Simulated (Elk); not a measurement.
## Cost against accuracy in the optics of CsI

How far do the settings move the optical read-outs of CsI?

Program: Elk 11.2.3 (patched build). Level of theory: DFT, PBE, all-electron APW+lo, Dirac cores, scalar-relativistic bands, independent-particle optical response without local fields. Results are calculated unless marked as measured.

Most raw output is cut from this account.

### Step 1. The starting structure

The structure is cubic, space group Pm-3m (No. 221). Conventional cell: a = 4.567 Å, b = 4.567 Å, c = 4.567 Å, α = 90.00°, β = 90.00°, γ = 90.00°. Nearest to Cs lie 8 I at 3.95 Å. Nearest to I lie 8 Cs at 3.95 Å. Farther neighbours and most contacts between anions are not listed.

As a file:

```cif
data_structure
_symmetry_space_group_name_H-M 'P 1'
_symmetry_Int_Tables_number 1
_cell_length_a 4.5667
_cell_length_b 4.5667
_cell_length_c 4.5667
_cell_angle_alpha 90.000
_cell_angle_beta 90.000
_cell_angle_gamma 90.000
_cell_volume 95.24
loop_
_atom_site_label
_atom_site_type_symbol
_atom_site_fract_x
_atom_site_fract_y
_atom_site_fract_z
_atom_site_occupancy
Cs1 Cs 0.00000 0.00000 0.00000 1
I2 I 0.50000 0.50000 0.50000 1
```

### Step 2. Ground state

First the ground state: is it a metal or has it a gap?

This step: DFT, PBE, all-electron APW+lo, Dirac cores, scalar-relativistic bands, ground state (Elk 11.2.3 (patched build)).

The input, elk.in:

```
tasks
  0
  120

xctype
  20

nempty
  14

lorbcnd
  .true.

rgkmax
  7.0

swidth
  0.0018375

maxscl
  100

epsengy
  1e-05

sppath
  './'

avec
  8.629812293329 0.000000000000 0.000000000000
  0.000000000000 8.629812293329 0.000000000000
  0.000000000000 0.000000000000 8.629812293329

atoms
  2
  'Cs.in'
  1
  0.000000000000 0.000000000000 0.000000000000   0.000 0.000 0.000
  'I.in'
  1
  0.500000000000 0.500000000000 0.500000000000   0.000 0.000 0.000

ngridk
  8 8 8
```

Command:

```sh
> OMP_NUM_THREADS=4 elk
```

Run time: 12 s. Hardware: 4 threads of Arm Neoverse V2, shared host; peak memory 0.12 GiB; 37 s of CPU time.

Numbers from this step:

```
total energy           : -14909 Ha
Fermi energy           : 2.932 eV
DOS at the Fermi level : 2.00e-9 states/eV/cell
gap on the k-mesh      : 3.898 eV
direct gap on the mesh : 3.983 eV
```

There is a gap, 3.90 eV on this mesh (points off the mesh can give less), so no carriers' term is needed.

### Step 3. Independent particles

The spectrum is a sum over vertical transitions between filled and empty bands at the fixed density, so many empty bands are needed.

This step: DFT, PBE, all-electron APW+lo, Dirac cores, scalar-relativistic bands, independent-particle optical response without local fields (Elk 11.2.3 (patched build)).

elk.in: that of step 2 with these lines changed.

```diff
@@ -1,4 +1,6 @@
 tasks
-  0
-  120
+  121
+
+optcomp
+  1 1
 
@@ -17,9 +19,7 @@
 swidth
-  0.0018375
+  0.0036749
 
-maxscl
-  100
-
-epsengy
-  1e-05
+wplot
+  400 100 0
+  0.0 0.80849
```

Command:

```sh
> OMP_NUM_THREADS=4 elk
```

Wall time 1.1 s (4 threads); peak memory 0.05 GiB.

Read-outs, printed or worked out from the files:

| Item | Value |
| --- | --- |
| electronic dielectric constant ε∞, mean over x, y and z (by symmetry where fewer were run) | 3.688 |
| main peak of Im epsilon, first axis | 5.953 eV |

The Im ε, E ∥ x has structure finer than the step of the table below, so its rows give means over 0.5 eV, whole bins alone (the curve runs from 0 to 20.0 eV). Peaks (eV: height): 5.94: 7.21, 6.49: 5.51, 7.43: 6.67, 13.37: 3.01.

Values under the direct gap are tails of Lorentzian lines. The Im ε, E ∥ x by photon energy; means over each step:

photon energy (eV), Im ε, E ∥ x and a bar:
```
      0.5       0.01 
      1.0       0.01 
      1.5       0.02 
      2.0       0.03 
      2.5       0.04 
      3.0       0.06 
      3.5       0.11 #
      4.0       0.36 ##
      4.5       1.21 ######
      5.0       2.77 ##############
      5.5       5.57 ############################
      6.0       5.96 ##############################
      6.5       5.16 ##########################
      7.0       4.25 #####################
      7.5       5.37 ###########################
      8.0       2.65 #############
      8.5       1.60 ########
      9.0       1.43 #######
      9.5       1.30 #######
     10.0       1.42 #######
     10.5       1.85 #########
     11.0       1.74 #########
     11.5       1.97 ##########
     12.0       2.55 #############
     12.5       2.51 #############
     13.0       2.52 #############
     13.5       2.61 #############
     14.0       2.24 ###########
     14.5       2.35 ############
     15.0       1.91 ##########
     15.5       1.41 #######
     16.0       0.69 ###
     16.5       0.83 ####
     17.0       1.14 ######
     17.5       0.85 ####
     18.0       0.72 ####
     18.5       0.43 ##
     19.0       0.38 ##
     19.5       0.31 ##
```

### Step 4. RPA with local fields

The induced potential is part of this response.

This step: DFT, PBE, all-electron APW+lo, Dirac cores, scalar-relativistic bands, RPA, optical limit (Elk 11.2.3 (patched build)).

elk.in: that of step 3 with these lines changed.

```diff
@@ -1,3 +1,9 @@
 tasks
-  121
+  320
+
+fxctype
+  1
+
+gmaxrf
+  2.2
```

Command:

```sh
> OMP_NUM_THREADS=4 elk
```

It took 12 min on 4 threads; peak memory 0.42 GiB.

Read-outs, printed or worked out from the files:

| Item | Value |
| --- | --- |
| electronic dielectric constant ε∞, mean over x, y and z (by symmetry where fewer were run) | 3.040 |
| main peak of Im epsilon, first axis | 5.999 eV |

The runs together. Table of Im ε by photon energy; read off at these points:

| photon energy (eV) | base run | RPA with local fields |
| --- | --- | --- |
| 0.0 | 0 | - |
| 1.0 | 0.0116 | 0.00808 |
| 2.0 | 0.0280 | 0.0194 |
| 3.0 | 0.0625 | 0.0429 |
| 4.0 | 0.371 | 0.284 |
| 5.0 | 2.58 | 1.53 |
| 5.7 | 6.64 | 4.20 |
| 6.0 | 6.95 | 5.26 |
| 6.5 | 5.49 | 3.63 |
| 7.0 | 4.08 | 2.58 |
| 7.4 | 6.44 | 3.26 |
| 7.6 | 4.98 | 4.54 |
| 8.0 | 2.87 | 3.77 |
| 9.0 | 1.39 | 1.42 |
| 10.0 | 1.46 | 0.883 |
| 11.0 | 1.84 | 1.46 |
| 12.0 | 2.65 | 1.89 |
| 13.0 | 2.28 | 1.24 |
| 13.4 | 2.95 | 1.60 |
| 14.0 | 2.15 | 1.23 |
| 15.0 | 1.90 | 0.987 |
| 16.0 | 0.618 | 1.19 |
| 17.0 | 1.20 | 0.855 |
| 18.0 | 0.759 | 0.706 |
| 19.0 | 0.358 | 0.875 |
| 20.0 | 0.357 | 0.585 |

ε∞ goes from 3.69 to 3.04 and the main peak goes from 5.95 to 6.00 eV, at 56 times the base run's time with the bands' step included (this step alone took 12 min, against 1.1 s).

### Step 5. ALDA kernel

The adiabatic LDA kernel adds short-range exchange and correlation to the response; in crystals it binds no excitons.

This step: DFT, PBE, all-electron APW+lo, Dirac cores, scalar-relativistic bands, linear-response TDDFT with the ALDA kernel, optical limit (Elk 11.2.3 (patched build)).

elk.in: that of step 4 with these lines changed.

```diff
@@ -4,3 +4,3 @@
 fxctype
-  1
+  3
```

Command:

```sh
> OMP_NUM_THREADS=4 elk
```

Run time: 12 min. Hardware: 4 threads; peak memory 0.42 GiB; 45 min of CPU time.

This step gave:

| Quantity | Value |
| --- | --- |
| electronic dielectric constant ε∞, mean over x, y and z (by symmetry where fewer were run) | 3.267 |
| main peak of Im epsilon, first axis | 5.970 eV |

The Im ε has structure finer than the step of the table below, so its rows give means over 1 eV, whole bins alone (the curve runs from 0.0550 to 20.0 eV). Peaks (eV: height): RPA with local fields 6.0: 5.30, 7.6: 4.55, 12.4: 1.98; ALDA kernel 6.0: 6.12, 7.5: 4.91, 11.9: 2.37.

The runs together. Im ε against photon energy; means over each step:

| photon energy (eV) | RPA with local fields | ALDA kernel |
| --- | --- | --- |
| 1 | 0.00820 | 0.00979 |
| 2 | 0.0198 | 0.0238 |
| 3 | 0.0455 | 0.0557 |
| 4 | 0.346 | 0.438 |
| 5 | 1.77 | 2.41 |
| 6 | 3.95 | 4.78 |
| 7 | 3.05 | 3.34 |
| 8 | 3.39 | 3.30 |
| 9 | 1.38 | 1.36 |
| 10 | 0.998 | 1.10 |
| 11 | 1.47 | 1.70 |
| 12 | 1.84 | 2.14 |
| 13 | 1.50 | 1.54 |
| 14 | 1.26 | 1.32 |
| 15 | 1.08 | 1.21 |
| 16 | 1.11 | 1.07 |
| 17 | 0.824 | 0.859 |
| 18 | 0.792 | 0.894 |
| 19 | 0.847 | 0.732 |

Against “RPA with local fields”: ε∞ goes from 3.04 to 3.27 and the main peak goes from 6.00 to 5.97 eV, at about the same cost with the bands' step included (this step alone took 12 min, against 12 min).

### Step 6. Runs side by side

Times include the step that made the bands; memory is that of the last step alone.

Times are for 4 threads of Arm Neoverse V2, shared host. Results by setting:

| no. | run | electronic dielectric constant ε∞, mean over x, y and z (by symmetry where fewer were run) | main peak of Im epsilon, first axis (eV) | time | memory (GiB) |
| --- | --- | --- | --- | --- | --- |
| 1 | independent particles | 3.688 | 5.953 | 13 s | 0.05 |
| 2 | RPA with local fields | 3.040 | 5.999 | 12 min | 0.42 |
| 3 | ALDA kernel | 3.267 | 5.970 | 12 min | 0.42 |

### Step 7. Results

| Item | Value |
| --- | --- |
| electronic dielectric constant ε∞, mean over x, y and z (by symmetry where fewer were run) (independent particles) | 3.69 |
| main peak of Im epsilon, first axis | 5.95 eV |

What this shows: ε∞ moves most in “RPA with local fields” (-18 %) and “ALDA kernel, local fields included” (-11 %). On the mesh the gap is 3.90 eV and the least direct gap 3.98 eV, so on this mesh the band edges lie at different points. Across the runs of step 6 the electronic dielectric constant ε∞, mean over x, y and z (by symmetry where fewer were run) runs from 3.04 (RPA with local fields) to 3.69 (independent particles), while the wall time spans a factor of 56. In the base spectrum excitons and phonon-assisted transitions are missing, and so are local fields; PBE gaps are as a rule too small, which pulls the onset down and ε∞ up. Spin-orbit coupling is left out although heavy atoms are present. The sum runs over mesh points, so small or evenly spaced maxima can still be ripples of the mesh. The curves end at 20 eV, about where the summed bands run out.

[Machine, clock and banner lines and Python warnings are left out of the logs.]

[Logs are printed without paths, hosts, clocks, repeated set-up lines and the standing remarks that a program may print on its own settings, such as how far it seeks lower states.]

[Hosts, paths, dates, database ids (printed as entryN), source tags and the programs' standing remarks are cut or masked in the printed files.]
